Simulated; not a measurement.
# Lattice dynamics of CeO2 (Fm-3m)

How does CeO2 (Fm-3m) vibrate, and is this structure a minimum?

Calculated with an electronic-structure code; DFT PBEsol+U, scalar-relativistic, plane waves, PAW.

**Measured values to reproduce.**

For CeO2, cubic fluorite (NIST standard powder, 100 micrometre thin sample, 25 keV beam), “New synchrotron powder diffraction facility for long-duration experiments” (2017, pmc:5294393) gives, by synchrotron X-ray powder diffraction, refinement: lattice constant a (cubic a, average of weekly measurements over 17 weeks) 5.41168 ± 2e-05 Å [Average of repeated refinements on a certified reference powder (certified a = 5.41165 …].

“Probing individual layers in functional oxide multilayers by wavelength-dependent Raman scattering” (2012, arxiv:1205.3334) reports for CeO2, fluorite, by Raman scattering (strain-free reference powder, 300 K): Raman mode (F2g) about 465 cm⁻¹.

### 1. Starting point

Symmetry: Fm-3m, No. 225, cubic system. Conventional cell: a = 5.407 Å, b = 5.407 Å, c = 5.407 Å, α = 90.00°, β = 90.00°, γ = 90.00°. Ce has 8 O at 2.34 Å nearest. O has 4 Ce at 2.34 Å nearest. Farther neighbours and most contacts between anions are not listed.

### 2. Bringing the structure to rest

Harmonic phonons are second derivatives at a point where the forces vanish, and they are wanted at zero stress, so atoms and cell are relaxed first.

input.yaml

```yaml
crystal:
  lattice:
    - [0.0, 2.70365, 2.70365]
    - [2.70365, 0.0, 2.70365]
    - [2.70365, 2.70365, 0.0]
  atoms:
    - { symbol: Ce, position: [0.0, 0.0, 0.0] }
    - { symbol: O, position: [0.25, 0.25, 0.25] }
    - { symbol: O, position: [0.75, 0.75, 0.75] }
kpoints:
  mp_grid: { grid: [8, 8, 8] }
hamiltonian:
  xc: pbesol
  hubbard:
    sites: [{ species: Ce, l: f, u_eff: 5.0 }]
    projectors: ortho-atomic
scf:
  occupations: { method: gaussian, width: 0.02 }
output:
  forces: true
  stress: true
  eigenvalues: true
relax:
  adjacent_minimum: "off"
  f_tol: 0.005
  max_steps: 80
  cell: { stress_tol: 0.05 }
```

Command:

```bash
$ dft run input.yaml --threads 4 --pin off --max-ram 15360MiB --backend cpu --events-out ev --progress --plain --runs-dir out
```

Numbers of over 12 decimals in the logs are rounded to 6 here.

The program printed:

```text
band count auto-derived: 22, from the close of a first SCF at 16 (N_el = 24.0; filled up to band 12; 16 by the electrons, moments and atoms)
Engine: dft, x86_64-unknown-linux-gnu
Pseudopotentials: kind: paw
Pseudopotential: Ce, paw, valence charge 12, recommended cutoff 420 eV (normal), Ce.paw
Pseudopotential: O, paw, valence charge 6, recommended cutoff 420 eV (normal), O.paw
Functional definition: PBEsol
  exchange = pbesol_x
  correlation = pbesol_c
Crystal: 3 atoms, lattice volume = 39.526 Å³
Basis set: ecut = 420 eV, 749 PW (Γ), exchange–correlation on 54×54×54 points (8 copies of the dense FFT grid, shifted against one another)
Bands: 16, of which v1, the nominal top of the filled ones, is band 12 counted from 1 (11 counted from 0)
Symmetry: 48 space group operations
Space group: Fm-3m (ITA 225), of the structure as read, at distance tolerance 3.4e-5 Å
k-points: 29 of 512
Non-local potential: Ce, projectors of the file, l = 0: 3, l = 1: 2, l = 2: 2, l = 3: 3
Non-local potential: O, projectors of the file, l = 0: 2, l = 1: 2, l = 2: 1
PAW form: soft (Blöchl's): semilocal exchange-correlation on the pseudo side does not see the compensation charge
PAW frozen core: Ce, regenerated for the run's functional, and the local potential with it (the file was generated under x = pbe(κ = 0.804, μ = 0.219515), c = pbe(β = 0.066725))
PAW frozen core: O, regenerated for the run's functional, and the local potential with it (the file was generated under x = pbe(κ = 0.804, μ = 0.219515), c = pbe(β = 0.066725))
PAW one-centre angular grid: Ce, 590 points (default); XC on 64 Gauss nodes
PAW one-centre angular grid: O, 110 points (default); XC on 64 Gauss nodes
Initial density: superposition of atomic densities (chi_scale 0.1, normalization cell, long waves kept (reshape's long-wave potential 0.00 eV rms))
Initial wavefunctions: pseudopotential atomic-orbital guess
Functional: x = pbesol(κ = 0.804, μ = 0.123457), c = pbesol(β = 0.046)
SCF iter   1: F=—  HF=-7614.069687 eV  |F-HF|=—  |Δ(HF+E_count)|=         —  Δρ=2.14e-1  dr2=1.05e1  ethr=3.10e-3  ⟨swp⟩=4.8  Hψ=2214  notcnv=0
preconditioner: auto → none  [insulator: Δε(μ)=5.643 eV  Ē_g=15.209 eV  σ=0.020 eV  W_gap=1.00  n_scr=14 (ndim 8)  ℏωp=27.7 eV  f_vac=0.002  D(μ)=0.00/eV (n_scr^D=0)  ε∞_Penn≈4.3]
SCF iter   2: F=—  HF=-7612.648917 eV  |F-HF|=—  |Δ(HF+E_count)|=    1.42e0  Δρ=2.92e-1  dr2=4.06e1  ethr=3.10e-3  ⟨swp⟩=6.1  Hψ=1735  notcnv=0  recentre
SCF iter   3: F=—  HF=-7611.855412 eV  |F-HF|=—  |Δ(HF+E_count)|=   7.94e-1  Δρ=1.49e-1  dr2=5.61e0  ethr=3.10e-3  ⟨swp⟩=5.7  Hψ=1987  notcnv=0
SCF iter   4: F=—  HF=-7610.469477 eV  |F-HF|=—  |Δ(HF+E_count)|=    1.39e0  Δρ=9.38e-2  dr2=1.64e0  ethr=3.10e-3  ⟨swp⟩=4.8  Hψ=1404  notcnv=0  defer=3
SCF iter   5: F=—  HF=-7610.241552 eV  |F-HF|=—  |Δ(HF+E_count)|=   2.28e-1  Δρ=7.75e-2  dr2=2.63e0  ethr=3.10e-3  ⟨swp⟩=6.3  Hψ=1505  notcnv=0  defer=4
SCF iter   6: F=—  HF=-7610.091220 eV  |F-HF|=—  |Δ(HF+E_count)|=   1.50e-1  Δρ=5.43e-2  dr2=1.30e0  ethr=3.10e-3  ⟨swp⟩=2.9  Hψ=790  notcnv=0  defer=2
SCF iter   7: F=—  HF=-7609.963896 eV  |F-HF|=—  |Δ(HF+E_count)|=   1.27e-1  Δρ=1.61e-2  dr2=1.18e-1  ethr=3.10e-3  ⟨swp⟩=4.0  Hψ=836  notcnv=0
SCF iter   8: F=—  HF=-7609.950644 eV  |F-HF|=—  |Δ(HF+E_count)|=   1.33e-2  Δρ=9.89e-3  dr2=4.49e-2  ethr=4.94e-4  ⟨swp⟩=3.6  Hψ=779  notcnv=0  defer=1
SCF iter   9: F=—  HF=-7609.944663 eV  |F-HF|=—  |Δ(HF+E_count)|=   5.98e-3  Δρ=4.02e-3  dr2=7.10e-3  ethr=1.87e-4  ⟨swp⟩=3.6  Hψ=783  notcnv=0  defer=1
SCF iter  10: F=—  HF=-7609.943433 eV  |F-HF|=—  |Δ(HF+E_count)|=   1.23e-3  Δρ=1.26e-3  dr2=6.72e-4  ethr=2.96e-5  ⟨swp⟩=4.5  Hψ=931  notcnv=0  defer=2
SCF iter  11: F=—  HF=-7609.943323 eV  |F-HF|=—  |Δ(HF+E_count)|=   1.10e-4  Δρ=2.42e-4  dr2=2.95e-5  ethr=2.80e-6  ⟨swp⟩=2.7  Hψ=842  notcnv=0  defer=1
SCF iter  12: F=—  HF=-7609.943318 eV  |F-HF|=—  |Δ(HF+E_count)|=   5.00e-6  Δρ=5.97e-5  dr2=1.71e-6  ethr=1.23e-7  ⟨swp⟩=2.3  Hψ=717  notcnv=0  defer=1
SCF iter  13: F=-7609.943318 eV  HF=-7609.943318 eV  |F-HF|=1.97e-8  |Δ(HF+E_count)|=   2.58e-7  Δρ=6.36e-6  dr2=1.99e-8  ethr=4.17e-10  ⟨swp⟩=8.1  Hψ=3432  notcnv=0
SCF 1, on 16 bands, converged in 13 iterations: F = -7609.943318 eV; the run's SCF on all bands comes behind
  greatest PAW one-centre occupation: 0.993 electrons in one spin orbital (limit 2), on the Ce atom at site 0 (counted from 0), in its partial waves of l = 0
Bands: 22, of which v1, the nominal top of the filled ones, is band 12 counted from 1 (11 counted from 0)
Initial density: handed on by an earlier stage of this run
iter 1 solved again at ethr=7.08e-8 eV; its pass at ethr=3.10e-3 eV (dr2=1.70e-5 eV) is discarded
SCF iter   1: F=—  HF=-7609.943318 eV  |F-HF|=—  |Δ(HF+E_count)|=         —  Δρ=6.20e-6  dr2=1.90e-8  ethr=7.08e-8  ⟨swp⟩=3.2  Hψ=4845  notcnv=0
preconditioner: auto → none  [insulator: Δε(μ)=2.384 eV  Ē_g=12.204 eV  σ=0.020 eV  W_gap=1.00  n_scr=14 (ndim 8)  ℏωp=27.7 eV  f_vac=0.033  D(μ)=0.00/eV (n_scr^D=0)  ε∞_Penn≈6.2]
SCF iter   2: F=-7609.943318 eV  HF=-7609.943318 eV  |F-HF|=6.56e-8  |Δ(HF+E_count)|=   8.68e-9  Δρ=1.25e-5  dr2=7.11e-8  ethr=7.92e-11  ⟨swp⟩=7.0  Hψ=3096  notcnv=0
SCF 2 converged in 2 iterations: F = -7609.943318 eV  dr2 = 7.11e-8
relax step   1: F+E_penalty+E_count = -7609.94331781 eV  Δ(F+E_penalty+E_count) = +0.000e0 eV  max|allowed force component| = 1.079e-17 eV/Å  Δτ_max = 0.0000 Å  P = +0.330 GPa  Ω = 39.526 Å³  (15 SCF iters, dr2 threshold 1.00e-7 eV, accepted)
Crystal: 3 atoms, lattice volume = 39.642 Å³
Initial wavefunctions: those handed on with the density
iter 1 solved again at ethr=8.99e-7 eV; its pass at ethr=3.10e-3 eV (dr2=2.16e-4 eV) is discarded
SCF iter   1: F=—  HF=-7609.942917 eV  |F-HF|=—  |Δ(HF+E_count)|=         —  Δρ=7.87e-4  dr2=2.22e-4  ethr=8.99e-7  ⟨swp⟩=1.9  Hψ=3269  notcnv=0
preconditioner: auto → none  [insulator: Δε(μ)=2.362 eV  Ē_g=12.179 eV  σ=0.020 eV  W_gap=1.00  n_scr=14 (ndim 8)  ℏωp=27.7 eV  f_vac=0.035  D(μ)=0.00/eV (n_scr^D=0)  ε∞_Penn≈6.2]
SCF iter   2: F=—  HF=-7609.943028 eV  |F-HF|=—  |Δ(HF+E_count)|=   1.11e-4  Δρ=1.43e-3  dr2=9.54e-4  ethr=8.99e-7  ⟨swp⟩=2.0  Hψ=1182  notcnv=0  recentre
SCF iter   3: F=—  HF=-7609.942884 eV  |F-HF|=—  |Δ(HF+E_count)|=   1.43e-4  Δρ=1.50e-4  dr2=5.48e-6  ethr=8.99e-7  ⟨swp⟩=2.2  Hψ=1077  notcnv=0
SCF iter   4: F=-7609.942884 eV  HF=-7609.942884 eV  |F-HF|=1.84e-8  |Δ(HF+E_count)|=   3.45e-7  Δρ=1.07e-5  dr2=1.86e-8  ethr=1.13e-9  ⟨swp⟩=4.4  Hψ=3277  notcnv=0
SCF 3 converged in 4 iterations: F = -7609.942884 eV  dr2 = 1.86e-8
relax step   2: F+E_penalty+E_count = -7609.94288410 eV  Δ(F+E_penalty+E_count) = +4.337e-4 eV  max|allowed force component| = 1.280e-16 eV/Å  Δτ_max = 0.0000 Å  P = -0.273 GPa  Ω = 39.642 Å³  energy of the carried Pulay correction = -4.535e-4 eV  (4 SCF iters, dr2 threshold 2.72e-7 eV, accepted)
Crystal: 3 atoms, lattice volume = 39.589 Å³
iter 1 solved again at ethr=1.74e-7 eV; its pass at ethr=3.10e-3 eV (dr2=4.19e-5 eV) is discarded
SCF iter   1: F=—  HF=-7609.943141 eV  |F-HF|=—  |Δ(HF+E_count)|=         —  Δρ=3.53e-4  dr2=4.33e-5  ethr=1.74e-7  ⟨swp⟩=2.0  Hψ=3314  notcnv=0
preconditioner: auto → none  [insulator: Δε(μ)=2.383 eV  Ē_g=12.198 eV  σ=0.020 eV  W_gap=1.00  n_scr=14 (ndim 8)  ℏωp=27.7 eV  f_vac=0.033  D(μ)=0.00/eV (n_scr^D=0)  ε∞_Penn≈6.1]
SCF iter   2: F=—  HF=-7609.943162 eV  |F-HF|=—  |Δ(HF+E_count)|=   2.10e-5  Δρ=6.29e-4  dr2=1.85e-4  ethr=1.74e-7  ⟨swp⟩=2.0  Hψ=1165  notcnv=0  recentre
SCF iter   3: F=—  HF=-7609.943135 eV  |F-HF|=—  |Δ(HF+E_count)|=   2.76e-5  Δρ=5.38e-5  dr2=6.58e-7  ethr=1.74e-7  ⟨swp⟩=2.3  Hψ=904  notcnv=0
SCF iter   4: F=-7609.943135 eV  HF=-7609.943135 eV  |F-HF|=3.96e-9  |Δ(HF+E_count)|=   1.03e-7  Δρ=4.36e-6  dr2=4.30e-9  ethr=7.78e-10  ⟨swp⟩=6.4  Hψ=2856  notcnv=0
SCF 4 converged in 4 iterations: F = -7609.943135 eV  dr2 = 4.30e-9
relax step   3: F+E_penalty+E_count = -7609.94313474 eV  Δ(F+E_penalty+E_count) = -2.506e-4 eV  max|allowed force component| = 1.465e-16 eV/Å  Δτ_max = 0.0000 Å  P = -0.001 GPa  Ω = 39.589 Å³  energy of the carried Pulay correction = -2.479e-4 eV  (4 SCF iters, dr2 threshold 1.87e-7 eV, accepted)
Initial wavefunctions: pseudopotential atomic-orbital guess (no wavefunctions were taken with the density)
iter 1 solved again at ethr=6.86e-8 eV; its pass at ethr=3.10e-3 eV (dr2=1.65e-5 eV) is discarded
SCF iter   1: F=—  HF=-7609.943380 eV  |F-HF|=—  |Δ(HF+E_count)|=         —  Δρ=1.44e-5  dr2=1.35e-8  ethr=6.86e-8  ⟨swp⟩=3.3  Hψ=4843  notcnv=0
preconditioner: auto → none  [insulator: Δε(μ)=2.378 eV  Ē_g=12.195 eV  σ=0.020 eV  W_gap=1.00  n_scr=14 (ndim 8)  ℏωp=27.7 eV  f_vac=0.033  D(μ)=0.00/eV (n_scr^D=0)  ε∞_Penn≈6.2]
SCF iter   2: F=—  HF=-7609.943383 eV  |F-HF|=—  |Δ(HF+E_count)|=   2.97e-6  Δρ=8.25e-6  dr2=1.43e-8  ethr=5.61e-11  ⟨swp⟩=3.0  Hψ=1101  notcnv=0
SCF iter   3: F=—  HF=-7609.943383 eV  |F-HF|=—  |Δ(HF+E_count)|=   1.35e-8  Δρ=1.23e-5  dr2=6.44e-8  ethr=5.61e-11  ⟨swp⟩=2.0  Hψ=917  notcnv=0  recentre
SCF iter   4: F=—  HF=-7609.943383 eV  |F-HF|=—  |Δ(HF+E_count)|=   8.89e-9  Δρ=1.17e-6  dr2=2.30e-10  ethr=5.61e-11  ⟨swp⟩=2.2  Hψ=893  notcnv=0
SCF iter   5: F=-7609.943383 eV  HF=-7609.943383 eV  |F-HF|=1.82e-12  |Δ(HF+E_count)|=  1.67e-10  Δρ=2.61e-7  dr2=1.24e-11  ethr=1.00e-12  ⟨swp⟩=4.8  Hψ=2853  notcnv=0
SCF 5 converged in 5 iterations: F = -7609.943383 eV  dr2 = 1.24e-11
relax step   4: F+E_penalty+E_count = -7609.94338257 eV  Δ(F+E_penalty+E_count) = -2.478e-4 eV  max|allowed force component| = 1.557e-16 eV/Å  Δτ_max = 0.0000 Å  P = +0.010 GPa  Ω = 39.589 Å³  stress off target by 1.04e-2 GPa  SCF on the basis re-selected at this cell (its energy is not comparable with the rows above)  (5 SCF iters)
basis re-selected at this cell: Δ(F+E_penalty+E_count) = -2.478e-4 eV, ΔP = +0.011 GPa vs the last step (what re-selecting the basis moved, of the pressure what is left beyond the Pulay correction that the steps carried, after the strain that the cell walked since its last selection, with what the two solves' SCF thresholds leave and, on support functions, any second-order correction that the steps lacked; it is no m [...]
SCF converged after 5 iterations
Free energy (F): -7609.943383 eV
Harris-Foulkes:  -7609.943383 eV  (|F-HF|=1.82e-12)
Internal energy: -7609.943383 eV  (E = F + TS)
E sigma→0 (E₀):  -7609.943383 eV
Fermi energy:    12.596219 eV
--- Per-component energies (eV) ---
  E_band       = 26.875184
  E_kinetic    = 745.981151
  E_local      = -912.094374  (includes V_loc(G=0)·N_el)
  E_nonlocal   = 20.480591
  E_hartree    = 323.564335
  E_xc         = -379.847268
  E_vxc        = -449.868343  (∫ρ·V_xc dr)
  E_hubbard    = 1.689037  (on-site DFT+U / exact-exchange correction)
  E_vhub       = 1.548840  (the Hubbard potential's part of the band-sum identity)
  E_paw        = -5680.326168  (= ΣΔE_a)
  E_vpaw       = -26.306198  (= ΣTr[D̂ρ^β])
  E_aug_tail   = 0.004875  (compensation charges beyond the density's cutoff)
  E_ewald      = -1729.692434
  E_core_change = 0.296871  (= ΣΔE_core)
  E_smearing   = -0.000000  (= −TS)
  E_closure    = 0.000000  (closes the sum)
  Σ components = -7609.943383   (vs F -7609.943383, Δ=0.00e0)
--- Forces (eV/Å), atoms counted from 1 ---
  atom   1  Ce    -0.00000000    -0.00000000    -0.00000000
  atom   2  O      0.00000000     0.00000000     0.00000000
  atom   3  O     -0.00000000    -0.00000000    -0.00000000
  max |Σ_I F_I| component: 2.78e-17 eV/Å
--- Stress (GPa, compression-positive) ---
        0.010408       0.000000       0.000000
        0.000000       0.010408       0.000000
       -0.000000       0.000000       0.010408
  P = ⅓ Tr σ = 0.0104 GPa (0.104 kbar)
--- Band table (eV; the first three rows and the last of 29) ---
  k-point 0: bands = [... 8 lower, 7.2874, 10.9342, 10.9342, 10.9342, 13.8765, 14.2107, 14.2107, 14.2107, ... 6 higher]
  k-point 1: bands = [... 8 lower, 7.6997, 10.7479, 10.8335, 10.8335, 13.8948, 14.1918, 14.1918, 14.2118, ... 6 higher]
  k-point 2: bands = [... 8 lower, 8.6767, 10.4001, 10.6612, 10.6612, 13.9450, 14.1273, 14.1273, 14.2146, ... 6 higher]
  k-point 28: bands = [... 8 lower, 10.2553, 10.2553, 10.6084, 10.7376, 13.8800, 14.0232, 14.0232, 14.2343, ... 6 higher]
Occupation matrices written to <dir>
--- Relaxed structure (3 steps of the walk, 3 accepted, 1 SCFs on fresh bases) ---
  F+E_penalty+E_count = -7609.94338257 eV   max|allowed force component| = 1.557e-16 eV/Å   (the final SCF, on the basis selected at the relaxed cell)
  cell:  # Å, volume = 39.5892 Å³
    - [0, 2.705093, 2.705093]
    - [2.705093, 0, 2.705093]
    - [2.705093, 2.705093, 0]
  atoms:
    - { symbol: Ce, position: [0, 0, 0] }
    - { symbol: O, position: [0.250000, 0.250000, 0.250000] }
    - { symbol: O, position: [0.750000, 0.750000, 0.750000] }
```

The job ended after 2.3 s (4 threads of Intel Xeon Platinum 8375C at 2.90GHz (Ice Lake), shared host; peak memory 0.43 GiB; 7.3 s of CPU time).

Little changed from the start: no atom moved by 0.005 Å and no cell edge by 0.1 %.

Numbers from this step:

| Property | Result |
| --- | --- |
| pressure | 0.01041 GPa |
| gap on the k-mesh | 2.378 eV |
| volume per atom | 13.20 Å³ |
| direct gap on mesh | 2.542 eV |

In this step the volume went from 13.18 to 13.20 Å³/atom.

### 3. Relaxation

The relaxation is repeated from its end on the same settings, as a check that it has come to rest.

Changes to input.yaml since step 2:

```diff
@@ -2,5 +2,5 @@
   lattice:
-    - [0.0, 2.70365, 2.70365]
-    - [2.70365, 0.0, 2.70365]
-    - [2.70365, 2.70365, 0.0]
+    - [0.0, 2.7050933668, 2.7050933668]
+    - [2.7050933668, 0.0, 2.7050933668]
+    - [2.7050933668, 2.7050933668, 0.0]
   atoms:
```

The program printed:

```text
[...]
Crystal: 3 atoms, lattice volume = 39.589 Å³
Basis set: ecut = 420 eV, 749 PW (Γ), exchange–correlation on 54×54×54 points (8 copies of the dense FFT grid, shifted against one another)
Bands: 16, of which v1, the nominal top of the filled ones, is band 12 counted from 1 (11 counted from 0)
Symmetry: 48 space group operations
[...]
k-points: 29 of 512
[...]
Occupation matrices written to <dir>
--- Relaxed structure (1 steps of the walk, 1 accepted, 1 SCFs on fresh bases) ---
[...]
cell:  # Å, volume = 39.5892 Å³
    - [0.0, 2.7050933668, 2.7050933668]
    - [2.7050933668, 0.0, 2.7050933668]
    - [2.7050933668, 2.7050933668, 0.0]
  atoms:
    - { symbol: Ce, position: [0.0, 0.0, 0.0] }
    - { symbol: O, position: [0.250000, 0.250000, 0.250000] }
    - { symbol: O, position: [0.750000, 0.750000, 0.750000] }
[key lines of the parts left out:]
SCF converged after 4 iterations
Free energy (F): -7609.943383 eV
Fermi energy:    12.596222 eV
P = ⅓ Tr σ = 0.0104 GPa (0.104 kbar)
```

The job ended after 1.6 s (4 threads; peak memory 0.42 GiB; 4.8 s of CPU time).

Little changed from the start: no atom moved by 0.005 Å and no cell edge by 0.1 %.

In this step the volume went from 13.20 to 13.20 Å³/atom.

### 4. Relaxing to small forces for the phonons

Phonons need a cell at rest on their own settings, so the relaxation is repeated with tight tolerances on forces and stress, using the mesh and the filling of the phonon run that follows.

Changes to input.yaml since step 3:

```diff
@@ -17,3 +17,3 @@
 scf:
-  occupations: { method: gaussian, width: 0.02 }
+  occupations: { method: fixed }
 output:
@@ -24,4 +24,4 @@
   adjacent_minimum: "off"
-  f_tol: 0.005
-  max_steps: 80
-  cell: { stress_tol: 0.05 }
+  f_tol: 0.001
+  max_steps: 60
+  cell: { stress_tol: 0.01 }
```

The program printed:

```text
[...]
Crystal: 3 atoms, lattice volume = 39.589 Å³
Basis set: ecut = 420 eV, 749 PW (Γ), exchange–correlation on 54×54×54 points (8 copies of the dense FFT grid, shifted against one another)
Bands: 16, of which v1, the nominal top of the filled ones, is band 12 counted from 1 (11 counted from 0)
Symmetry: 48 space group operations
[...]
k-points: 29 of 512
[...]
Occupation matrices written to <dir>
--- Relaxed structure (2 steps of the walk, 2 accepted, 2 SCFs on fresh bases) ---
[...]
cell:  # Å, volume = 39.5929 Å³
    - [0, 2.705177, 2.705177]
    - [2.705177, 0, 2.705177]
    - [2.705177, 2.705177, 0]
  atoms:
    - { symbol: Ce, position: [0, 0, 0] }
    - { symbol: O, position: [0.25, 0.25, 0.25] }
    - { symbol: O, position: [0.750000, 0.750000, 0.750000] }
[key lines of the parts left out:]
SCF converged after 5 iterations
Free energy (F): -7609.943368 eV
Fermi energy:    11.405520 eV
P = ⅓ Tr σ = -0.0081 GPa (-0.081 kbar)
```

Wall time 2 s (4 threads); peak memory 0.42 GiB.

Little changed from the start: no atom moved by 0.005 Å and no cell edge by 0.1 %.

This step gave:

```yaml
pressure: -0.008074 GPa
direct_gap_on_mesh: 2.541 eV
```

The forces vanish by symmetry and the pressure is -0.008 GPa, within the tolerances set. The cell now holds 13.20 Å³/atom.

[end of part 1 of 2]

[Logs are printed without paths, hosts, clocks, repeated set-up lines and the standing remarks that a program may print on its own settings, such as how far it seeks lower states.]

[Hosts, paths, dates, database ids (printed as entryN), source tags and the programs' standing remarks are cut or masked in the printed files.]
